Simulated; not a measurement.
# HfO2 (P2_1/c): V_O, q = +1, part 2 of 2

One charge state (+1) of a vacancy in HfO2 (P2_1/c), run in a cell of 192 host atoms with 1 O taken out.

Plane-wave PAW DFT, PBEsol; relaxation and single points of a defect supercell at fixed charge in a uniform background.

So far. Step 3 (Single point on the relaxed structure): The largest moments in the atoms' spheres: Hf80 0.05, Hf99 0.04, Hf149 0.03, O105 0.02, O164 0.01, O155 0.01 μB.

## (4) Levels and charges at this geometry

Level of this step: plane-wave PAW DFT, PBEsol; single point of a supercell at fixed charge in a uniform background; PAW set soft_1.

The energy is taken again at one point at (¼, ¼, ¼), on the same structure. This run also reports how far each state near the gap is spread, and the spin density at the nuclei.

The sampling is now one point at (¼, ¼, ¼).

Contents of qp1_M1.quarter/input.yaml:

```yaml
crystal:
  checkpoint: "../qp1_M1.relax.run"
  host: checkpoint
total_charge: 1
basis:
  ecutwfc: 420
  xc_grid: 2
hamiltonian:
  xc: pbesol
  pseudopotentials: { kind: paw, paw: { folder: soft_1 }, xc_functional: pbe }
kpoints:
  mp_grid: { grid: [1, 1, 1], shift: [0.25, 0.25, 0.25] }
magnetization:
  spin_polarized: true
  initial_magnetization: 1
  spin_locking: { lock_magnetization: hard }
scf:
  occupations: { method: fixed }
  max_iter: 80
output:
  forces: true
  charged_corrections:
    epsilon: [[5.04, 0.0, 0.14], [0.0, 5.07, 0.0], [0.14, 0.0, 4.75]]
    static_epsilon: [[20.65, 0.0, 1.35], [0.0, 18.84, 0.0], [1.35, 0.0, 15.26]]
    defect_position: [0.516995, 0.562614, 0.401739]
  eigenvalues: true
  eigenstates: { localisation: true }
  efg: {}
checkpoint:
  read: "../qp1_M1.relax.run"
  write: "../qp1_M1.quarter.run"
  compress: false
  write_wavefunctions: false
  write_every: 100000
```

Run with:

```
> dft run input.yaml --threads 32 --pin off --max-ram 84787MiB --backend cuda --events-out ev --progress --plain --runs-dir out --max-vram 78GiB
```

Numbers of over 12 decimals in the logs are rounded to 6 here.

Log:

```text
[...]
Hf: output.efg is read without spin–orbit coupling, which moves field gradients at and beside such atoms by some per cent and up to a factor of two; PAW files take it under magnetization.noncollinear and magnetization.spin_orbit
[...]
GPU FFT provider: cuFFT
GPU libraries: cuBLAS 13.8.1, cuFFT 12.4.0, cuSOLVER 12.3.2
[...]
Crystal: 191 atoms, lattice volume = 2193.989 Å³
Basis set: ecut = 420 eV, 42955 PW (Γ), exchange–correlation on 200×180×200 points (8 copies of the dense FFT grid, shifted against one another)
Bands: 1456, of which v1, the nominal top of the filled ones, is band 1213 counted from 1 (1212 counted from 0)
Symmetry: 1 space group operations
[...]
k-points: 1
[...]
GPU buffer pool allocated for 900000 grid points (all kernels)
[...]
iter 1 solved again at ethr=3.68e-8 eV; its pass at ethr=3.10e-3 eV (dr2=8.92e-4 eV) is discarded
[...]
SCF iter   5: F=-1069919.442069 eV  HF=-1069919.442069 eV  |Δ(HF+E_count)|=   3.21e-8  Δρ=4.32e-7 (↑4.20e-7 ↓4.32e-7)  dr2=1.48e-8  dr2_m=1.47e-10  M=1.000 μB ∫|m|=1.036 μB  Hψ=14102
SCF 1 converged in 5 iterations: F = -1069919.442069 eV  dr2 = 1.48e-8
[...]
SCF converged after 5 iterations
Magnetization: 1.0000 μB (1213.0000 up, 1212.0000 down)
Absolute magnetization: 1.0369 μB (∫|ρ↑−ρ↓|, with the PAW one-centre terms)
[...]
Per-site moments (μB) at R_I (Å): [(2.6328619739530106e-6, 0.841914), (0.00184951, 0.841416), (2.6972018701073498e-5, 0.843292), [... 6 left out ...]
Free energy (F): -1069919.442069 eV
[...]
Internal energy: -1069919.442069 eV  (E = F + TS)
E sigma→0 (E₀):  -1069919.442069 eV
Fermi energy:    15.362371 (↑ 15.362371, ↓ 12.924368) eV
[...]
--- Forces (eV/Å), atoms counted from 1 ---
  atom   1  Hf    -0.00018633    -0.00639217     0.00255939
  atom   2  Hf    -0.00388655     0.00119369     0.00058804
  [... 4 atoms left out ...]
  [... 185 more lines of this table ...]
  max |Σ_I F_I| component: 1.72e-5 eV/Å
--- PAW observables at the nuclei: V_zz in 10²¹ V/m², potentials from the cell's mean, atoms counted from 1 ---
  [...]
--- Band table (eV) ---
[...]
```

Run time: 17 s. Hardware: 1 × NVIDIA GB200 with 32 threads of Arm Neoverse V2, shared host; peak memory 3.5 GiB; 4.7 min of CPU time.

Under PBEsol at one point at (¼, ¼, ¼) the largest force component on this structure is 0.01 eV/Å.

States next to the filling edge at the first k-point, on the run's own zero (eigenstates.tsv). The participation number counts the atoms that a state is spread over, of 191; bands count from 0.

```tsv
spin	band	energy (eV)	occupation	participation	largest share on	share
down	1206	12.649	1.00	120.6	O120	0.02
down	1207	12.682	1.00	74.2	O47	0.03
down	1208	12.720	1.00	48.0	O113	0.05
down	1209	12.758	1.00	54.9	O23	0.03
down	1210	12.854	1.00	52.8	O43	0.04
down	1211	12.924	1.00	61.3	O120	0.02
down	1212	16.480	0.00	9.6	Hf80	0.20
down	1213	17.007	0.00	145.3	Hf80	0.01
down	1214	17.163	0.00	130.5	Hf149	0.02
down	1215	17.203	0.00	133.6	Hf80	0.02
down	1216	17.265	0.00	110.7	Hf149	0.04
up	1207	12.681	1.00	74.2	O47	0.03
up	1208	12.718	1.00	47.5	O113	0.05
up	1209	12.758	1.00	54.0	O23	0.03
up	1210	12.852	1.00	51.9	O43	0.04
up	1211	12.924	1.00	60.5	O120	0.02
up	1212	15.362	1.00	8.9	Hf80	0.21
up	1213	16.999	0.00	142.1	Hf80	0.02
up	1214	17.142	0.00	86.1	Hf149	0.06
up	1215	17.189	0.00	118.4	Hf80	0.03
up	1216	17.233	0.00	68.8	Hf149	0.08
up	1217	17.281	0.00	89.4	Hf80	0.04
```

Under PBEsol at one point at (¼, ¼, ¼), the highest filled state is spin up, spread over 9 of 191 atoms, and the lowest empty one, 1.12 eV above it, is spin down, spread over 10 of 191 atoms.

The largest moments in the atoms' spheres: Hf80 0.05, Hf99 0.04, Hf149 0.03, O105 0.02, O164 0.01, O155 0.01 μB.

Isotropic hyperfine couplings from the contact spin densities (Fermi contact term with core polarisation, no dipolar part), the largest:

```tsv
atom	isotope	distance from the centre (Å)	contact spin density (e/Å³)	A (MHz)
Hf80	177Hf	2.15	5.09	136.9
Hf149	177Hf	2.13	4.08	109.8
Hf99	177Hf	2.21	2.31	62.0
O155	17O	4.21	0.166	-14.9
Hf26	177Hf	4.52	0.458	12.3
Hf2	177Hf	4.23	0.440	11.8
O105	17O	2.36	0.112	-10.1
O164	17O	2.66	0.0869	-7.8
O22	17O	2.74	0.0840	-7.5
O131	17O	4.17	0.0695	-6.2
```

From the caveats of place-levels on the PBEsol run of this state at one point at (¼, ¼, ¼), each cut to its opening words:

- charge +1 (1 μB): how wide its charge is, is not read beside other atoms or cores, and a band state would take no correction
- charge +1 (1 μB): flagged: stability check not made

## (5) Summary of results

```
charge                                                                 : +1
total moment                                                           : 1.00 μB, locked in the input
energy gained in the first finished relaxation of this state as set up : 3.45 eV, from the randomly displaced start
largest displacement from the ideal sites                              : 0.17 Å
atoms nearest to the centre                                            : Hf 2.13, Hf 2.15, Hf 2.21, O 2.36, O 2.50, O 2.66 Å
correction by place-levels, image charge and alignment (PBEsol)        : 0.04 eV
largest moment in an atom's sphere                                     : 0.05 μB on Hf80, 2.1 Å from the centre
highest filled state at the first k-point                              : spin up, spread over 9 of 191 atoms
lowest empty state at the first k-point                                : 1.12 eV above it, spin down, spread over 10 of 191 atoms
largest moment in an atom's sphere                                     : 0.05 μB on Hf80, 2.1 Å from the centre
largest contact hyperfine coupling                                     : 137 MHz (177Hf, Hf80)
```

What this shows: At charge +1 the cell relaxes by 3.45 eV from its start (a figure that depends in part on that start) in its first finished relaxation; after the last one (PBEsol) atoms stand up to 0.17 Å from the ideal sites; at the first k-point the highest filled state is spread over 9 of 191 atoms and the lowest empty one lies 1.12 eV above it. place-levels (PBEsol) holds charge +1 at 1 μB, and puts (+1/0) at 3.00 eV above the valence top, with a gap of 3.97 eV. The energy fell by 3.447 eV from the randomly displaced start; against the sites as typed, O105 ends farthest off, by 0.17 Å, once the mean shift is taken out. What this leaves open: one k-point off the zone centre stands for the whole zone; PBEsol makes the gap too small and tends to spread out bound carriers; spin–orbit coupling, which can matter with heavy atoms, is left out.

[Logs are printed without paths, hosts, clocks, repeated set-up lines and the standing remarks that a program may print on its own settings, such as how far it seeks lower states.]

[Hosts, paths, dates, database ids (printed as entryN), source tags and the programs' standing remarks are cut or masked in the printed files.]

[A defect's name tells the site on which it was built; relaxed atoms can leave that site.]

[For some hosts the program warned that the k-mesh of the response run may be too coarse for force constants and the static dielectric constant; such warnings are not shown here.]
